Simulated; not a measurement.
## S_i (4-fold void) in MgSc2S4 (Fd-3m), charge −2

How does the lattice of MgSc2S4 (Fd-3m) respond to S_i (4-fold void) at charge −2, and which states lie at the filling edge? The model is a cell of 56 host atoms with 1 S put in.

Main program and level: unnamed code; plane-wave PAW DFT, PBEsol; relaxation and single points of a defect supercell at fixed charge in a uniform background.

### Step 1. Starting point

The cell holds 57 atoms: 8 Mg, 16 Sc and 33 S. Cell: a = 10.581 Å, b = 10.581 Å, c = 10.581 Å, α = 90.0°, β = 90.0°, γ = 90.0°. It derives from MgSc2S4 (space group Fd-3m). Nearest the centre at fractional (0.162, 0.125, 0.088): S57 at 0.00 Å, Mg1 at 2.36 Å, Mg5 at 2.36 Å, S25 at 2.36 Å, S49 at 2.36 Å, S53 at 2.79 Å, S46 at 2.79 Å, S37 at 3.16 Å. The cell carries charge −2.

The host's dielectric constants go in as inputs: 6.61 for the electrons alone, 15.67 with the ions, from a response run on this crystal (DFPT, PBEsol) at that run's own cell.

The cell's shortest repeat is 10.6 Å.

Spin is on, and the cell's moment is fixed at 2 μB.

### Step 2. Relaxing the atoms, PBEsol

Random displacements of about 0.05 Å break the site symmetry at the start, so that the relaxation can reach a distorted minimum if there is one. Forces are taken at one point at (¼, ¼, ¼). The cell holds 2 electrons more than the neutral one, with a uniform background that keeps it neutral on the whole. The moment is locked at 2 μB to get this spin state; other moments, where tried, are runs of their own.

The input, qm2_M2.relax/input.yaml:

```yaml
crystal:
  lattice:
    - [10.58071308, 0.0, 0.0]
    - [0.0, 10.58071308, 0.0]
    - [0.0, 0.0, 10.58071308]
  atoms:
    - { symbol: Mg, position: [0.0, 0.0, 0.0] }
    - { symbol: Mg, position: [0.0, 0.5, 0.5] }
    - { symbol: Mg, position: [0.5, 0.0, 0.5] }
    - { symbol: Mg, position: [0.5, 0.5, 0.0] }
    - { symbol: Mg, position: [0.25, 0.25, 0.25] }
    - { symbol: Mg, position: [0.25, 0.75, 0.75] }
    - { symbol: Mg, position: [0.75, 0.25, 0.75] }
    - { symbol: Mg, position: [0.75, 0.75, 0.25] }
    - { symbol: Sc, position: [0.125, 0.125, 0.625] }
    - { symbol: Sc, position: [0.125, 0.625, 0.125] }
    - { symbol: Sc, position: [0.625, 0.125, 0.125] }
    - { symbol: Sc, position: [0.625, 0.625, 0.625] }
    - { symbol: Sc, position: [0.375, 0.375, 0.625] }
    - { symbol: Sc, position: [0.375, 0.875, 0.125] }
    - { symbol: Sc, position: [0.875, 0.375, 0.125] }
    - { symbol: Sc, position: [0.875, 0.875, 0.625] }
    - { symbol: Sc, position: [0.375, 0.125, 0.875] }
    - { symbol: Sc, position: [0.375, 0.625, 0.375] }
    - { symbol: Sc, position: [0.875, 0.125, 0.375] }
    - { symbol: Sc, position: [0.875, 0.625, 0.875] }
    - { symbol: Sc, position: [0.125, 0.375, 0.875] }
    - { symbol: Sc, position: [0.125, 0.875, 0.375] }
    - { symbol: Sc, position: [0.625, 0.375, 0.375] }
    - { symbol: Sc, position: [0.625, 0.875, 0.875] }
    - { symbol: S, position: [0.38308278, 0.11691722, 0.11691722] }
    - { symbol: S, position: [0.38308278, 0.61691722, 0.61691722] }
    - { symbol: S, position: [0.88308278, 0.11691722, 0.61691722] }
    - { symbol: S, position: [0.88308278, 0.61691722, 0.11691722] }
    - { symbol: S, position: [0.36691722, 0.36691722, 0.86691722] }
    - { symbol: S, position: [0.36691722, 0.86691722, 0.36691722] }
    - { symbol: S, position: [0.86691722, 0.36691722, 0.36691722] }
    - { symbol: S, position: [0.86691722, 0.86691722, 0.86691722] }
    - { symbol: S, position: [0.36691722, 0.13308278, 0.63308278] }
    - { symbol: S, position: [0.36691722, 0.63308278, 0.13308278] }
    - { symbol: S, position: [0.86691722, 0.13308278, 0.13308278] }
    - { symbol: S, position: [0.86691722, 0.63308278, 0.63308278] }
    - { symbol: S, position: [0.11691722, 0.11691722, 0.38308278] }
    - { symbol: S, position: [0.11691722, 0.61691722, 0.88308278] }
    - { symbol: S, position: [0.61691722, 0.11691722, 0.88308278] }
    - { symbol: S, position: [0.61691722, 0.61691722, 0.38308278] }
    - { symbol: S, position: [0.38308278, 0.38308278, 0.38308278] }
    - { symbol: S, position: [0.38308278, 0.88308278, 0.88308278] }
    - { symbol: S, position: [0.88308278, 0.38308278, 0.88308278] }
    - { symbol: S, position: [0.88308278, 0.88308278, 0.38308278] }
    - { symbol: S, position: [0.13308278, 0.36691722, 0.63308278] }
    - { symbol: S, position: [0.13308278, 0.86691722, 0.13308278] }
    - { symbol: S, position: [0.63308278, 0.36691722, 0.13308278] }
    - { symbol: S, position: [0.63308278, 0.86691722, 0.63308278] }
    - { symbol: S, position: [0.13308278, 0.13308278, 0.86691722] }
    - { symbol: S, position: [0.13308278, 0.63308278, 0.36691722] }
    - { symbol: S, position: [0.63308278, 0.13308278, 0.36691722] }
    - { symbol: S, position: [0.63308278, 0.63308278, 0.86691722] }
    - { symbol: S, position: [0.11691722, 0.38308278, 0.11691722] }
    - { symbol: S, position: [0.11691722, 0.88308278, 0.61691722] }
    - { symbol: S, position: [0.61691722, 0.38308278, 0.61691722] }
    - { symbol: S, position: [0.61691722, 0.88308278, 0.11691722] }
    - { symbol: S, position: [0.161988, 0.125, 0.088012] }
  host:
    repeats: [1, 1, 1]
    atoms:
      - { symbol: Mg, position: [0.0, 0.0, 0.0] }
      - { symbol: Mg, position: [0.0, 0.5, 0.5] }
      # ... 54 more atoms of the perfect host
total_charge: -2
basis:
  ecutwfc: 420
  xc_grid: 2
hamiltonian:
  xc: pbesol
kpoints:
  mp_grid: { grid: [1, 1, 1], shift: [0.25, 0.25, 0.25] }
magnetization:
  spin_polarized: true
  initial_magnetization: 2
  spin_locking: { lock_magnetization: hard }
scf:
  occupations: { method: fixed }
  max_iter: 60
output:
  forces: true
  charged_corrections:
    epsilon: 6.61
    static_epsilon: 15.67
    defect_position: [0.161988, 0.125, 0.088012]
relax:
  f_tol: 0.02
  max_steps: 80
  random_displacement: { amplitude: 0.05, seed: 8787 }
checkpoint:
  write: "../qm2_M2.relax.run"
  compress: false
  write_wavefunctions: true
  write_every: 100000
```

Started as:

```
$ dft run input.yaml --threads 4 --pin off --max-ram 14131MiB --backend cpu --events-out ev --progress --plain --runs-dir out
```

Numbers of over 12 decimals in the logs are rounded to 6 here.

Log:

```text
[... repeated set-up lines and file paths are left out, and long positions are rounded to six places ...]
Engine: dft, aarch64-unknown-linux-gnu
Pseudopotentials: kind: paw
Pseudopotential: Mg, paw, valence charge 10, recommended cutoff 420 eV (normal), Mg.paw
Pseudopotential: Sc, paw, valence charge 11, recommended cutoff 420 eV (normal), Sc.paw
Pseudopotential: S, paw, valence charge 6, recommended cutoff 420 eV (normal), S.paw
Functional definition: PBEsol
  exchange = pbesol_x
  correlation = pbesol_c
Crystal: 57 atoms, lattice volume = 1184.527 Å³
Basis set: ecut = 420 eV, 23031 PW (Γ), exchange–correlation on 144×144×144 points (8 copies of the dense FFT grid, shifted against one another)
Bands: 286, of which v1, the nominal top of the filled ones, is band 228 counted from 1 (227 counted from 0)
Symmetry: 1 space group operations
k-points: 1
Non-local potential: Mg, projectors of the file, l = 0: 3, l = 1: 2, l = 2: 1
Non-local potential: Sc, projectors of the file, l = 0: 3, l = 1: 2, l = 2: 3, l = 3: 1
Non-local potential: S, projectors of the file, l = 0: 2, l = 1: 2, l = 2: 2
PAW form: soft (Blöchl's): semilocal exchange-correlation on the pseudo side does not see the compensation charge
PAW frozen core: Mg, regenerated for the run's functional, and the local potential with it (the file was generated under x = pbe(κ = 0.804, μ = 0.219515), c = pbe(β = 0.066725))
PAW frozen core: Sc, regenerated for the run's functional, and the local potential with it (the file was generated under x = pbe(κ = 0.804, μ = 0.219515), c = pbe(β = 0.066725))
PAW frozen core: S, regenerated for the run's functional, and the local potential with it (the file was generated under x = pbe(κ = 0.804, μ = 0.219515), c = pbe(β = 0.066725))
PAW one-centre angular grid: Mg, 110 points (default); XC on 64 Gauss nodes
PAW one-centre angular grid: Sc, 590 points (default); XC on 64 Gauss nodes
PAW one-centre angular grid: S, 110 points (default); XC on 64 Gauss nodes
Initial density: superposition of atomic densities (chi_scale 0.1, normalization cell, long waves kept (reshape's long-wave potential 0.14 eV rms))
Starting moments: Σ|m| = 2 μB on 57 of 57 sites
Initial wavefunctions: pseudopotential atomic-orbital guess
Functional: x = pbesol(κ = 0.804, μ = 0.123457), c = pbesol(β = 0.046)
SCF iter   1: F=—  HF=-78370.838153 eV  |F-HF|=—  |Δ(HF+E_count)|=         —  Δρ=2.05e-2 (↑2.05e-2 ↓2.02e-2)  dr2=7.07e1  dr2_m=5.71e-2  M=2.000 μB ∫|m|=2.003 μB  β_m=0.30  ethr=3.10e-3  ⟨swp⟩=4.0  Hψ=1702  notcnv=0  defer=104
preconditioner: auto → Resta (q_TF=auto, 2.327 Å⁻¹)  ε∞=6.8  [insulator: Δε(μ)=0.055 eV  Ē_g=7.290 eV  n_scr=250 (ndim 8)  ℏωp=17.5 eV  f_vac=0.000  ε∞_Penn≈6.8]
spin=Collinear: Resta preconditioning applied to the charge; magnetization (m = ρ↑ − ρ↓) channel mixes plain (no charge-response kernel on spin).
SCF iter   2: F=—  HF=-78364.192374 eV  |F-HF|=—  |Δ(HF+E_count)|=    6.65e0  Δρ=1.25e-2 (↑1.25e-2 ↓1.24e-2)  dr2=1.31e1  dr2_m=1.08e-1  M=2.000 μB ∫|m|=2.008 μB  β_m=0.36  ethr=3.10e-3  ⟨swp⟩=4.5  Hψ=909  notcnv=0  defer=104
SCF iter   3: F=—  HF=-78362.554033 eV  |F-HF|=—  |Δ(HF+E_count)|=    1.64e0  Δρ=8.29e-3 (↑8.18e-3 ↓8.29e-3)  dr2=5.42e0  dr2_m=4.82e-2  M=2.000 μB ∫|m|=2.018 μB  β_m=0.65  ethr=2.88e-3  ⟨swp⟩=1.5  Hψ=613  notcnv=0  defer=107
SCF iter   4: F=—  HF=-78361.713535 eV  |F-HF|=—  |Δ(HF+E_count)|=   8.40e-1  Δρ=2.28e-3 (↑2.04e-3 ↓2.28e-3)  dr2=4.25e-1  dr2_m=1.99e-3  M=2.000 μB ∫|m|=2.133 μB  β_m=0.69  ethr=1.19e-3  ⟨swp⟩=2.5  Hψ=745  notcnv=0  defer=108
SCF iter   5: F=—  HF=-78361.705945 eV  |F-HF|=—  |Δ(HF+E_count)|=   7.59e-3  Δρ=1.10e-3 (↑1.10e-3 ↓9.00e-4)  dr2=9.57e-2  dr2_m=4.59e-4  M=2.000 μB ∫|m|=2.141 μB  β_m=0.72  ethr=9.32e-5  ⟨swp⟩=3.0  Hψ=895  notcnv=0  defer=112
SCF iter   6: F=—  HF=-78361.716532 eV  |F-HF|=—  |Δ(HF+E_count)|=   1.06e-2  Δρ=4.07e-4 (↑4.07e-4 ↓3.67e-4)  dr2=1.07e-2  dr2_m=1.36e-4  M=2.000 μB ∫|m|=2.153 μB  β_m=0.79  ethr=2.10e-5  ⟨swp⟩=3.0  Hψ=670  notcnv=0  defer=112
SCF iter   7: F=—  HF=-78361.722654 eV  |F-HF|=—  |Δ(HF+E_count)|=   6.12e-3  Δρ=1.93e-4 (↑1.93e-4 ↓1.75e-4)  dr2=2.84e-3  dr2_m=1.79e-5  M=2.000 μB ∫|m|=2.152 μB  β_m=0.82  ethr=2.35e-6  ⟨swp⟩=2.0  Hψ=826  notcnv=0  defer=112
SCF iter   8: F=—  HF=-78361.725013 eV  |F-HF|=—  |Δ(HF+E_count)|=   2.36e-3  Δρ=9.25e-5 (↑9.25e-5 ↓7.83e-5)  dr2=6.38e-4  dr2_m=4.58e-6  M=2.000 μB ∫|m|=2.151 μB  β_m=0.78  ethr=6.23e-7  ⟨swp⟩=2.0  Hψ=1016  notcnv=0  defer=112
SCF iter   9: F=—  HF=-78361.725208 eV  |F-HF|=—  |Δ(HF+E_count)|=   1.95e-4  Δρ=3.09e-5 (↑3.09e-5 ↓2.75e-5)  dr2=5.47e-5  dr2_m=6.70e-7  M=2.000 μB ∫|m|=2.150 μB  β_m=0.87  ethr=1.40e-7  ⟨swp⟩=2.0  Hψ=908  notcnv=0  defer=112
SCF iter  10: F=—  HF=-78361.725254 eV  |F-HF|=—  |Δ(HF+E_count)|=   4.63e-5  Δρ=1.47e-5 (↑1.47e-5 ↓1.29e-5)  dr2=1.71e-5  dr2_m=1.21e-7  M=2.000 μB ∫|m|=2.150 μB  β_m=0.80  ethr=2.19e-9  ⟨swp⟩=5.0  Hψ=1840  notcnv=0
SCF iter  11: F=-78361.725254 eV  HF=-78361.725256 eV  |F-HF|=1.25e-6  |Δ(HF+E_count)|=   1.55e-6  Δρ=6.09e-6 (↑6.09e-6 ↓5.23e-6)  dr2=2.57e-6  dr2_m=2.18e-8  M=2.000 μB ∫|m|=2.150 μB  ethr=2.19e-9  ⟨swp⟩=4.0  Hψ=1400  notcnv=0
SCF 1 converged in 11 iterations: F = -78361.725254 eV  dr2 = 2.57e-6
  greatest PAW one-centre occupation: 1.000 electrons in one spin orbital (limit 2), on the Mg atom at site 4 (counted from 0), in its partial waves of l = 0
relax step   1: F+E_penalty+E_count = -78361.72525434 eV  Δ(F+E_penalty+E_count) = +0.000e0 eV  max|allowed force component| = 2.817e0 eV/Å  Δτ_max = 0.0000 Å  (11 SCF iters, dr2 threshold 1.00e-5 eV, accepted)
[... the SCF cycles and remarks between the steps are left out from here to the last step ...]
relax step   2: F+E_penalty+E_count = -78363.21264986 eV  Δ(F+E_penalty+E_count) = -1.487e0 eV  max|allowed force component| = 1.526e0 eV/Å  Δτ_max = 0.1948 Å  (6 SCF iters, dr2 threshold 1.00e-4 eV, accepted)
relax step   3: F+E_penalty+E_count = -78364.11078956 eV  Δ(F+E_penalty+E_count) = -8.981e-1 eV  max|allowed force component| = 9.191e-1 eV/Å  Δτ_max = 0.1955 Å  (6 SCF iters, dr2 threshold 1.00e-4 eV, accepted)
relax step   4: F+E_penalty+E_count = -78364.40983771 eV  Δ(F+E_penalty+E_count) = -2.990e-1 eV  max|allowed force component| = 6.629e-1 eV/Å  Δτ_max = 0.1949 Å  (6 SCF iters, dr2 threshold 1.00e-4 eV, accepted)
relax step   5: F+E_penalty+E_count = -78364.44753963 eV  Δ(F+E_penalty+E_count) = -3.770e-2 eV  max|allowed force component| = 3.271e-1 eV/Å  Δτ_max = 0.2000 Å  (6 SCF iters, dr2 threshold 1.00e-4 eV, accepted)
[...]
relax step  13: F+E_penalty+E_count = -78364.90481604 eV  Δ(F+E_penalty+E_count) = -1.888e-2 eV  max|allowed force component| = 2.462e-1 eV/Å  Δτ_max = 0.1009 Å  (9 SCF iters, dr2 threshold 1.21e-6 eV, accepted)
relax step  14: F+E_penalty+E_count = -78364.88964790 eV  Δ(F+E_penalty+E_count) = +1.517e-2 eV  max|allowed force component| = 8.631e-1 eV/Å  Δτ_max = 0.1955 Å  (8 SCF iters, dr2 threshold 3.55e-5 eV, rejected (line search))
relax step  15: F+E_penalty+E_count = -78364.93956025 eV  Δ(F+E_penalty+E_count) = -3.474e-2 eV  max|allowed force component| = 2.244e-1 eV/Å  Δτ_max = 0.0960 Å  (10 SCF iters, accepted)
relax step  16: F+E_penalty+E_count = -78364.93916756 eV  Δ(F+E_penalty+E_count) = +3.927e-4 eV  max|allowed force component| = 2.268e-1 eV/Å  Δτ_max = 0.1000 Å  (7 SCF iters, dr2 threshold 4.18e-5 eV, rejected (line search))
relax step  17: F+E_penalty+E_count = -78364.95869501 eV  Δ(F+E_penalty+E_count) = -1.913e-2 eV  max|allowed force component| = 1.064e-1 eV/Å  Δτ_max = 0.0486 Å  (9 SCF iters, accepted)
relax step  18: F+E_penalty+E_count = -78364.96053241 eV  Δ(F+E_penalty+E_count) = -1.837e-3 eV  max|allowed force component| = 4.157e-2 eV/Å  Δτ_max = 0.0258 Å  (7 SCF iters, dr2 threshold 2.54e-6 eV, accepted)
relax step  19: F+E_penalty+E_count = -78364.96093225 eV  Δ(F+E_penalty+E_count) = -3.998e-4 eV  max|allowed force component| = 3.118e-2 eV/Å  Δτ_max = 0.0180 Å  (8 SCF iters, accepted)
SCF iter   1: F=—  HF=-78364.960565 eV  |F-HF|=—  |Δ(HF+E_count)|=         —  Δρ=9.65e-5 (↑9.65e-5 ↓9.58e-5)  dr2=4.58e-4  dr2_m=5.00e-6  M=2.000 μB ∫|m|=2.146 μB  β_m=0.30  ethr=8.94e-7  ⟨swp⟩=5.0  Hψ=1057  notcnv=0  defer=112
SCF iter   2: F=—  HF=-78364.960521 eV  |F-HF|=—  |Δ(HF+E_count)|=   4.45e-5  Δρ=6.81e-5 (↑6.56e-5 ↓6.81e-5)  dr2=1.84e-4  dr2_m=1.83e-6  M=2.000 μB ∫|m|=2.146 μB  β_m=0.57  ethr=1.00e-7  ⟨swp⟩=1.0  Hψ=612  notcnv=0  defer=111
SCF iter   3: F=—  HF=-78364.960498 eV  |F-HF|=—  |Δ(HF+E_count)|=   2.22e-5  Δρ=1.95e-5 (↑1.95e-5 ↓1.58e-5)  dr2=1.77e-5  dr2_m=3.27e-7  M=2.000 μB ∫|m|=2.146 μB  β_m=0.57  ethr=4.03e-8  ⟨swp⟩=2.0  Hψ=764  notcnv=0  defer=106
SCF iter   4: F=—  HF=-78364.961409 eV  |F-HF|=—  |Δ(HF+E_count)|=   9.10e-4  Δρ=5.75e-6 (↑5.75e-6 ↓5.62e-6)  dr2=1.85e-6  dr2_m=9.34e-9  M=2.000 μB ∫|m|=2.146 μB  β_m=0.69  ethr=3.87e-9  ⟨swp⟩=2.0  Hψ=711  notcnv=0  defer=106
SCF iter   5: F=—  HF=-78364.961409 eV  |F-HF|=—  |Δ(HF+E_count)|=   1.99e-7  Δρ=2.20e-6 (↑2.20e-6 ↓1.73e-6)  dr2=3.34e-7  dr2_m=2.91e-9  M=2.000 μB ∫|m|=2.146 μB  β_m=0.71  ethr=4.06e-10  ⟨swp⟩=2.0  Hψ=697  notcnv=0  defer=106
SCF iter   6: F=-78364.961409 eV  HF=-78364.961409 eV  |F-HF|=1.62e-8  |Δ(HF+E_count)|=   1.28e-8  Δρ=8.55e-7 (↑8.55e-7 ↓7.27e-7)  dr2=5.60e-8  dr2_m=3.67e-10  M=2.000 μB ∫|m|=2.146 μB  ethr=2.19e-11  ⟨swp⟩=3.5  Hψ=1493  notcnv=0
SCF 20 converged in 6 iterations: F = -78364.961409 eV  dr2 = 5.60e-8
relax step  20: F+E_penalty+E_count = -78364.96140889 eV  Δ(F+E_penalty+E_count) = -4.766e-4 eV  max|allowed force component| = 5.635e-3 eV/Å  Δτ_max = 0.0052 Å  (6 SCF iters, accepted)
NSCF: frozen V_eff on 1 k-points
the band table was solved once a step of the walk had ended and its energy, with any forces and stress, was formed, with the checks that follow a solve (2453 applications of the Hamiltonian). They found nothing against the state; [...]
SCF converged after 6 iterations
Stability checked in part: among states of this total moment the steps that led to this state did not find it unstable. No probe was made; neither looks for a lower state of another moment (fixed_total_moment; see scf.lower_state_search)
Magnetization: 2.0000 μB (229.0000 up, 227.0000 down)
Absolute magnetization: 2.1468 μB (∫|ρ↑−ρ↓|, with the PAW one-centre terms)
Spin contamination: 0.0015 ħ² per cell (⟨S²⟩ above its minimum at these occupations)
Per-site moments (μB) at R_I (Å): [(0.0050893, 0.992192), (0.00711168, 1.000021), (0.00875021, 1.004803), [... 54 left out ...]
Free energy (F): -78364.961409 eV
Harris-Foulkes:  -78364.961409 eV  (|F-HF|=1.62e-8)
Internal energy: -78364.961409 eV  (E = F + TS)
E sigma→0 (E₀):  -78364.961409 eV
Fermi energy:    8.032128 (↑ 8.038679, ↓ 6.142629) eV
--- Per-component energies (eV) ---
  E_band       = -5707.397867
  E_kinetic    = 8390.844429
  E_local      = -33332.229585  (includes V_loc(G=0)·N_el)
  E_nonlocal   = 3017.165076
  E_hartree    = 11875.074636
  E_xc         = -5117.135324
  E_vxc        = -5319.252666  (∫ρ·V_xc dr)
  E_paw        = -36429.939191  (= ΣΔE_a)
  E_vpaw       = -2214.075480  (= ΣTr[D̂ρ^β])
  E_aug_tail   = 0.000190  (compensation charges beyond the density's cutoff)
  E_ewald      = -26773.321266
  E_core_change = 4.579626  (= ΣΔE_core)
  E_smearing   = -0.000000  (= −TS)
  E_closure    = 0.000000  (closes the sum)
  E_deformation_potential = -27.393361  (in the stress; not in F)
  Σ components = -78364.961409   (vs F -78364.961409, Δ=0.00e0)
--- Forces (eV/Å), atoms counted from 1 ---
  atom   1  Mg     0.00061897     0.00070134     0.00034741
  atom   2  Mg     0.00012659     0.00019360    -0.00004486
  [... 2 atoms left out ...]
  atom   5  Mg     0.00006401     0.00018432     0.00093939
  [... 11 atoms left out ...]
  atom  17  Sc    -0.00020550     0.00196681     0.00013647
  [... 7 atoms left out ...]
  atom  25  S     -0.00200121    -0.00117900    -0.00328216
  [... 9 atoms left out ...]
  atom  35  S     -0.00035044     0.00104262     0.00087421
  [... 1 atom left out ...]
  atom  37  S      0.00105933     0.00140408    -0.00101724
  [... 8 atoms left out ...]
  atom  46  S     -0.00040434     0.00023845    -0.00063994
  [... 2 atoms left out ...]
  atom  49  S      0.00550119    -0.00563515     0.00382922
  [... 3 atoms left out ...]
  atom  53  S     -0.00098221     0.00015610    -0.00110933
  [... 3 atoms left out ...]
  atom  57  S     -0.00551322     0.00028462    -0.00465755
  max |Σ_I F_I| component: 2.31e-5 eV/Å
--- Charged-cell corrections in eV (Makov–Payne, q = -2.000 e, ε = 15.670) ---
  F (periodic)     = -78364.961409  (uncorrected; the corrections below are reported, never added to it)
  E_corr1          = +0.492836  (monopole, q²α_M/2εL)
  F Makov-Payne    = -78364.468573  (F + E_corr1; no measured alignment; for a localised charge, not one spread in a band: unchecked)
  no potential alignment in this run, which stands beside a crystal: run the host's input off dft write-host-input, and read the two finished runs by dft place-levels (neither reads a slab, a wire or a sheet, whose cell leaves a vacuum)
--- Band table (eV) ---
  k-point 0 ↑: bands = ["-68.3295", "-68.3292", "-68.3082", "-68.3022", [... 278 left out ...] "10.3419", "10.3610", "10.3961", "10.4198"]
  k-point 0 ↓: bands = ["-68.3261", "-68.3254", "-68.3057", "-68.2983", [... 278 left out ...] "10.3865", "10.4066", "10.4421", "10.4623"]
--- Relaxed structure (20 steps of the walk, 18 accepted, 0 SCFs on fresh bases) ---
  F+E_penalty+E_count = -78364.96140889 eV   max|allowed force component| = 5.635e-3 eV/Å
  atoms:
    - { symbol: Mg, position: [-0.007576, -0.009979, 0.013342] }
    - { symbol: Mg, position: [0.002539, 0.500460, 0.502867] }
    [... 2 atoms left out ...]
    - { symbol: Mg, position: [0.251878, 0.252927, 0.247089] }
    [... 11 atoms left out ...]
    - { symbol: Sc, position: [0.399050, 0.128243, 0.882097] }
    [... 7 atoms left out ...]
    - { symbol: S, position: [0.394316, 0.116977, 0.126685] }
    [... 9 atoms left out ...]
    - { symbol: S, position: [0.871042, 0.140068, 0.133472] }
    [... 1 atom left out ...]
    - { symbol: S, position: [0.117492, 0.114853, 0.371611] }
    [... 8 atoms left out ...]
    - { symbol: S, position: [0.138014, 0.864088, 0.136326] }
    [... 2 atoms left out ...]
    - { symbol: S, position: [0.034860, 0.138099, 0.827697] }
    [... 3 atoms left out ...]
    - { symbol: S, position: [0.114082, 0.390690, 0.127220] }
    [... 3 atoms left out ...]
    - { symbol: S, position: [0.178216, 0.135636, -0.030366] }
```

The job ended after 8.6 min (4 threads of Arm Neoverse V2, shared host; peak memory 3.5 GiB; 34 min of CPU time).

(Continued in part 2 of 2.)

[Logs are printed without paths, hosts, clocks, repeated set-up lines and the standing remarks that a program may print on its own settings, such as how far it seeks lower states.]

[Hosts, paths, dates, database ids (printed as entryN), source tags and the programs' standing remarks are cut or masked in the printed files.]

[A defect's name tells the site on which it was built; relaxed atoms can leave that site.]

[For some hosts the program warned that the k-mesh of the response run may be too coarse for force constants and the static dielectric constant; such warnings are not shown here.]
